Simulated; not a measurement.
# ZnO (P6_3mc): Mg_i (void), q = 0, part 2 of 2

One charge state (0) of a interstitial in ZnO (P6_3mc), run in a cell of 72 host atoms with 1 Mg put in.

Plane-wave PAW DFT, r2SCAN; relaxation and single points of a defect supercell.

So far: Starting point; Geometry, r2SCAN.

## 3. Single point

Level of this step: plane-wave PAW DFT, r2SCAN; single point of a neutral defect supercell on the structure relaxed with r2SCAN; PAW set soft_1.

Defect states can disperse in a cell of this size, so the energy is taken again at a 2×2×2 shifted mesh, on the relaxed structure. This run also reports how far each state near the gap is spread, and the spin density at the nuclei.

The sampling is now a 2×2×2 shifted mesh.

File q0_M2.point/input.yaml:

```yaml
crystal:
  checkpoint: "../q0_M2.relax.run"
  host: checkpoint
basis:
  ecutwfc: 500
  xc_grid: 2
hamiltonian:
  xc: r2scan
  pseudopotentials: { kind: paw, paw: { folder: soft_1 } }
kpoints:
  mp_grid: { grid: [2, 2, 2], shift: [0.5, 0.5, 0.5] }
magnetization:
  spin_polarized: true
  initial_magnetization: 2
  spin_locking: { lock_magnetization: hard }
scf:
  occupations: { method: fermi_dirac, width: 0.01 }
  max_iter: 80
output:
  forces: true
  eigenvalues: true
  charged_corrections:
    epsilon: [5.3, 5.3, 5.34]
    static_epsilon: [10.07, 10.07, 10.93]
    defect_position: [0.666667, 0.666667, 0.095078]
  eigenstates: { localisation: true }
  populations: true
  efg: {}
  band_densities: [{ bands: [v1, v1] }, { bands: [c1, c1] }]
  write_density: true
  write_potential: true
  volumetric_format: npy
checkpoint:
  read: "../q0_M2.relax.run"
  write: "../q0_M2.point.run"
  compress: false
  write_wavefunctions: false
  write_every: 100000
```

Command:

```console
> dft run input.yaml --threads 4 --pin off --max-ram 15073MiB --backend cpu --events-out ev --progress --plain --runs-dir out
```

Numbers of over 12 decimals in the logs are rounded to 6 here.

Log:

```text
[...]
crystal.checkpoint: the structure is that of <dir>, a `relax` run, at its step 7: its result, under r2scan at a charge of 0 e; 73 atoms read, 0 with a starting moment; crystal.structure_sha256 for this input is
[...]
Crystal: 73 atoms, lattice volume = 850.248 Å³
Basis set: ecut = 500 eV, 21561 PW (Γ), exchange–correlation on 144×144×160 points (8 copies of the dense FFT grid, shifted against one another)
Bands: 403, of which v1, the nominal top of the filled ones, is band 329 counted from 1 (328 counted from 0)
Symmetry: 1 space group operations
[...]
k-points: 4 of 8 (time reversal used)
[...]
Stability of the state it starts from, as read at its close in the collinear treatment: not read, because the mixer in use, unlike msr1, does not test its closes by its own steps (another_mixer); its run was given moments
Starting moments: Σ|m| = 2 μB on 73 of 73 sites; this step starts from the density that it was given
[...]
SCF iter  12: F=-142141.756198 eV  HF=-142141.756198 eV  |F-HF|=7.45e-9  |Δ(HF+E_count)|=   1.34e-8  Δρ=7.83e-7 (↑7.83e-7 ↓7.42e-7)  dr2=1.43e-8  dr2_τ=7.90e-11  dr2_m=1.63e-10  M=2.000 μB ∫|m|=2.056 μB  ethr=6.16e-12  ⟨swp⟩=6.5  Hψ=16396  notcnv=0
SCF 1 converged in 12 iterations: F = -142141.756198 eV  dr2 = 1.43e-8
[...]
this state was not tested for a lower state beside it, because the mixer in use, unlike msr1, does not test its closes by its own steps (another_mixer; see scf.mixing.algorithm and scf.lower_state_search)
SCF converged after 12 iterations
Magnetization: 2.0000 μB (330.0000 up, 328.0000 down)
Absolute magnetization: 2.0868 μB (∫|ρ↑−ρ↓|, with the PAW one-centre terms)
[...]
Per-site moments (μB) at R_I (Å): [(0.00349913, 0.813320), (0.00438518, 0.809311), (0.019836, 0.809384), [... 70 left out ...]
Free energy (F): -142141.756198 eV
[...]
Internal energy: -142141.756081 eV  (E = F + TS)
E sigma→0 (E₀):  -142141.756140 eV
Entropy (-TS):   -0.000116 eV (-0.002 meV/atom)
Fermi energy:    9.724153 (↑ 10.440055, ↓ 8.085702) eV
[...]
--- Forces (eV/Å), atoms counted from 1 ---
  atom   1  Zn     0.04423147    -0.02372078     0.03157725
  atom   2  Zn     0.02505355     0.02026205    -0.01769231
  [... 31 atoms left out ...]
  atom  34  Zn     0.01528864     0.01973609    -0.03644292
  [... 1 atom left out ...]
  atom  36  O      0.00454439    -0.02638996    -0.01273064
  [... 2 atoms left out ...]
  atom  39  O     -0.08873960     0.04238401     0.03083866
  [... 7 atoms left out ...]
  atom  47  O      0.07629245    -0.02555280     0.05546982
  [... 10 atoms left out ...]
  atom  58  Zn     0.03555721    -0.03562623    -0.00501620
  [... 1 atom left out ...]
  atom  60  O     -0.06219973     0.04375284    -0.02084909
  [... 5 atoms left out ...]
  atom  66  Zn    -0.02100315    -0.03762883    -0.04057672
  [... 1 atom left out ...]
  atom  68  O      0.03129213     0.02152432    -0.04546783
  [... 2 atoms left out ...]
  atom  71  O     -0.08481666     0.07939365     0.03820554
  [... 1 atom left out ...]
  atom  73  Mg     0.01971944    -0.01971923     0.00448427
  max |Σ_I F_I| component: 7.37e-3 eV/Å
--- PAW observables at the nuclei: V_zz in 10²¹ V/m², potentials from the cell's mean, atoms counted from 1 ---
  [... 66 lines on atoms farther from the defect left out ...]
  atom  34  Zn V_zz =    -9.273316   η = 0.3070   by run symmetry: allowed
            electrostatic potential = -3945.214409 V   contact ρ = 169873.304026 e/Å³   contact ρ_s (e/Å³): all electrons +2.555126, valence +2.568817
  [... 2 lines on atoms farther from the defect left out ...]
  atom  36  O  V_zz =    +1.092062   η = 0.2870   by run symmetry: allowed
[...]
atom  39  O  V_zz =    +2.460952   η = 0.8715   by run symmetry: allowed
[...]
atom  47  O  V_zz =    -2.223348   η = 0.9833   by run symmetry: allowed
[...]
atom  58  Zn V_zz =    -9.361661   η = 0.4284   by run symmetry: allowed
[...]
atom  60  O  V_zz =    +1.044313   η = 0.1071   by run symmetry: allowed
[...]
atom  66  Zn V_zz =    -9.252242   η = 0.3018   by run symmetry: allowed
[...]
atom  68  O  V_zz =    +1.113572   η = 0.2922   by run symmetry: allowed
[...]
atom  71  O  V_zz =    +2.477735   η = 0.8643   by run symmetry: allowed
[...]
atom  73  Mg V_zz =    +0.674443   η = 0.1134   by run symmetry: allowed
[...]
--- Band table (eV; the first three rows and the last of 8) ---
[...]
[... further k-points left out ...]
--- Löwdin populations: 73 sites ---
  site symbol       q [e]    m [muB]
     0     Zn     10.5502     0.0319
     1     Zn     10.5618     0.0449
  [... 31 atoms left out ...]
    33     Zn     10.6066     0.0557
  [... 1 atom left out ...]
    35      O      7.3367     0.0254
  [... 2 atoms left out ...]
    38      O      7.3261     0.0233
  [... 7 atoms left out ...]
    46      O      7.3260     0.0251
  [... 10 atoms left out ...]
    57     Zn     10.5766     0.0311
  [... 1 atom left out ...]
    59      O      7.3379     0.0215
  [... 5 atoms left out ...]
    65     Zn     10.6100     0.0582
  [... 1 atom left out ...]
    67      O      7.3364     0.0256
  [... 2 atoms left out ...]
    70      O      7.3257     0.0235
  [... 1 atom left out ...]
    72     Mg      8.4620     0.0256
  spilling = 0.009273 (of n_electrons = 658.000000)
--- Band densities, each state counted as filled ---
  window                                       electrons  max residual (eV)  cut levels
  bands: [v1, v1]                    1.000000 + 1.000000             1.6e-4           0
  bands: [c1, c1]                    1.000000 + 1.000000             1.6e-4           0
```

Elapsed: 8.9 min, on 4 threads of Arm Neoverse V2, shared host; peak memory 8.4 GiB.

Reading the cycles: dr2 is the Hartree energy of the density residual (eV), the measure of convergence; HF is the Harris–Foulkes estimate of the energy, which meets the free energy F at convergence.

Under r2SCAN at a 2×2×2 shifted mesh the largest force component on this structure is 0.09 eV/Å.

States next to the filling edge at the first k-point, on the run's own zero (eigenstates.tsv). The participation number counts the atoms that a state is spread over, of 73; bands count from 0.

```tsv
spin	band	energy (eV)	occupation	participation	largest share on	share
down	322	6.655	1.00	51.3	O19	0.04
down	323	6.731	1.00	49.3	O16	0.05
down	324	6.750	1.00	50.7	O27	0.05
down	325	6.757	1.00	47.1	O48	0.05
down	326	6.879	1.00	51.1	O3	0.04
down	327	6.976	1.00	44.8	O8	0.04
down	328	9.662	0.00	70.9	Zn66	0.02
down	329	10.483	0.00	56.3	Zn66	0.03
down	330	10.573	0.00	58.9	Zn57	0.03
down	331	10.823	0.00	70.2	Zn34	0.02
down	332	11.400	0.00	56.2	Zn66	0.03
up	324	6.713	1.00	50.9	O27	0.05
up	325	6.724	1.00	46.9	O48	0.05
up	326	6.840	1.00	51.1	O3	0.04
up	327	6.941	1.00	44.5	O8	0.04
up	328	9.574	1.00	70.5	Zn66	0.02
up	329	10.375	1.00	55.4	Zn66	0.04
up	330	10.505	0.00	58.9	Zn57	0.03
up	331	10.737	0.00	69.9	Zn34	0.02
up	332	11.301	0.00	55.9	Zn66	0.03
up	333	11.430	0.00	59.1	O59	0.03
up	334	12.163	0.00	57.9	Zn66	0.04
```

Under r2SCAN at the first k-point of a 2×2×2 shifted mesh, the highest filled state is spin up, spread over 55 of 73 atoms, and the lowest empty one, 0.71 eV below it, is spin down, spread over 71 of 73 atoms.

Valence electrons by atom (Löwdin), nearest atoms first, with the excess over far atoms of the same element, which can also hold differences between inequivalent host sites (the log counts sites from 0):

```tsv
atom	distance from the centre (Å)	electrons	excess
Mg73	0.08	8.462	-
O68	1.98	7.336	0.018
O36	1.98	7.337	0.018
O60	1.99	7.338	0.019
O71	2.30	7.326	0.007
O39	2.30	7.326	0.007
O47	2.30	7.326	0.007
Zn58	2.45	10.577	0.036
```

The atoms' spheres hold 0.92 of the 2 μB, none over 0.04 μB.

Isotropic hyperfine couplings from the contact spin densities (Fermi contact term with core polarisation, no dipolar part), the largest:

```tsv
atom	isotope	distance from the centre (Å)	contact spin density (e/Å³)	A (MHz)
O4	17O	5.04	1.27	-56.8
O68	17O	1.98	1.26	-56.7
O36	17O	1.98	1.24	-55.6
Zn66	67Zn	2.46	2.66	55.2
Zn34	67Zn	2.46	2.56	53.1
O47	17O	2.30	1.15	-51.7
O71	17O	2.30	1.07	-47.8
O39	17O	2.30	1.04	-46.8
O55	17O	4.29	1.04	-46.7
O15	17O	4.29	1.01	-45.4
```

Spin density in the ac plane at fractional y = 0.667, through the centre, with atoms of Mg within 0.45 Å of it.

Ten even steps from '0' (-0.13 × 1e-3 e/Å³) to '9' (4.69 × 1e-3 e/Å³), each cell a mean:
```
542000146785200124432111356
431000124664200023321112355
432100134565321233332223454
433222345677655555554444555
444333455677766777766545555
443212345565422566654312344
322100133443100234432000123
221100022332100123331000122
221100122332211234432111222
322111233444444555554433333
433222344566555666666544544
433111234555322456655322344
322000123442100134442101233
221000123332000023331000122
222101123443211244442111223
333222345666555677665433344
444333467788878999887654455
444322356787545799876422344
332100135664212367653100133
322110124442001234431000122
322111134543101122211000123
433222356665332322321112234
554333568997644432123333455
653211368997433344343323466
```
Columns run along a (9.7 Å), rows up along c (10.4 Å). Atoms in or near the plane, at fractional coordinates: Mg at (0.67, 0.09).

Valence density in the ac plane at fractional y = 0.667, through the centre, with atoms of Mg within 0.45 Å of it. It is the smooth field of the valence electrons, not physical close to the nuclei.

Values in e/Å³, 13 rows by 16 columns, each cell a mean:
```
 0  0  1  0  0  0  0  0  1  0  0  0  0  1  0  0
 0  0  0  0  0  0  0  0  0  0  0  0  0  0  0  0
 0  0  0  0  0  0  0  0  0  0  0  0  0  0  0  0
 0  0  1  0  0  0  0  0  1  0  0  0  0  1  0  0
 0  0  0  0  0  0  0  0  0  0  0  0  0  0  0  0
 0  0  0  0  0  0  0  0  0  0  0  0  0  0  0  0
 0  0  0  0  0  0  0  0  0  0  0  0  0  1  0  0
 0  0  0  0  0  0  0  0  0  0  0  0  0  0  0  0
 0  0  0  0  0  0  0  0  0  0  0  0  0  0  0  0
 0  0  0  0  0  0  0  0  0  0  0  0  0  0  0  0
 0  0  0  0  0  0  0  0  1  0  0  0  0  1  0  0
 0  0  0  0  0  0  0  0  0  1 12  7  0  0  0  0
 0  0  0  0  0  0  0  0  0  0  3  2  0  0  0  0
```
Columns run along a (9.7 Å), rows up along c (10.4 Å). Atoms in or near the plane, at fractional coordinates: Mg at (0.67, 0.09).

Electrostatic potential energy in the ac plane at fractional y = 0.667, through the centre, with atoms of Mg within 0.45 Å of it. With pseudopotentials it is smooth inside the atoms' cores, unlike the true potential.

Values in eV, 13 rows by 16 columns, each cell a mean:
```
11 10  5  7 11 11 10  7  8 10  9  9  9  6  8 10
12 11 11 11 12 12 11 10 10 11 12 12 11 10 10 11
11 10  5  7 10 11 10  7  5  9 11 11  8  5  8 11
12 10  4  5 10 12 11  6  4  9 11 11  8  3  8 11
12 12 10 11 12 12 12 11 10 12 12 12 11 10 11 12
12 11  9  9 11 12 11  8  8 10 11 11  9  7  9 11
11  9  2  5 10 11 10  5  4  9 11 11  7  2  8 11
12 11  9 10 12 12 12 10 10 11 12 12 11 10 11 12
12 11  9 10 11 11 11  9  9 11 12 12 10  9 10 11
11  9  3  5 10 11  9  5  5  9 10 10  8  5  7 10
12 11  8  9 11 12 11  9  8  7  3  4  8  8 10 12
12 11 10 10 11 12 12 11  9  1 -1 -1  4 10 11 12
11  9  3  5 10 11 10  8  8  3  0  0  5  7  9 10
```
Columns run along a (9.7 Å; values clipped at the 3rd and 97th percentile), rows up along c (10.4 Å). Atoms in or near the plane, at fractional coordinates: Mg at (0.67, 0.09).

From the caveats of place-levels on the r2SCAN run of this state at a 2×2×2 shifted mesh, each cut to its opening words:

- charge 0 (2 μB): its alignment with the host at atomic sites is doubtful: the mean over the far sites moves by -0.1127 eV from their farther parts to their nearer, more than [...]
- charge 0 (2 μB): its displacements don't fall off away from the defect: farther atoms stand 0.065 Å off the host's places
- charge 0 (2 μB): its moments are held at its close (magnetization.spin_locking), by a field of 0.652 eV a Bohr magneton, and its energy and levels are of the state that this [...]
- charge 0 (2 μB): flagged: stability check not made

## 4. Summary of results

- charge: 0
- total moment: 2.00 μB, locked in the input
- energy over the lowest state of this charge, uncorrected: 1.06 eV
- energy gained in the first finished relaxation of this state as set up: 5.20 eV, from the start as set up
- largest displacement from the places given at the start: 0.35 Å
- neighbours of Mg73: O 2.02, O 2.02, O 2.03, O 2.25, O 2.25, O 2.25 Å
- highest filled state at the first k-point: spin up, spread over 55 of 73 atoms
- lowest empty state at the first k-point: 0.71 eV below it, spin down, spread over 71 of 73 atoms

What this shows: At charge 0 the cell relaxes by 5.20 eV from its start (a figure that depends in part on that start) in its first finished relaxation; after the last one (r2SCAN) atoms stand up to 0.35 Å from the places given at the start; at the first k-point the highest filled state is spread over 55 of 73 atoms and the lowest empty one lies 0.71 eV below it. place-levels (r2SCAN) holds charge 0 at 0 μB (lowest) and 2 μB (1.06 eV over the lowest), and puts (+1/0) at 1.26 eV (with band filling) above the valence top, with a gap of 1.23 eV. Another run of this charge, with another spin or start, lies 1.06 eV lower under r2SCAN at a 2×2×2 shifted mesh, so this is not the ground state. The energy fell by 5.197 eV from the randomly displaced start; against the sites as typed, Zn34 ends farthest off, by 0.35 Å, once the mean shift is taken out. Under r2SCAN the spin or a carrier reads as spread out; as far as it is, those hyperfine couplings shrink as the cell grows and aren't those of a centre alone. Keep in mind: r2SCAN makes the gap too small and tends to spread out bound carriers.

[Logs are printed without paths, hosts, clocks, repeated set-up lines and the standing remarks that a program may print on its own settings, such as how far it seeks lower states.]

[Hosts, paths, dates, database ids (printed as entryN), source tags and the programs' standing remarks are cut or masked in the printed files.]

[A defect's name tells the site on which it was built; relaxed atoms can leave that site.]

[For some hosts the program warned that the k-mesh of the response run may be too coarse for force constants and the static dielectric constant; such warnings are not shown here.]
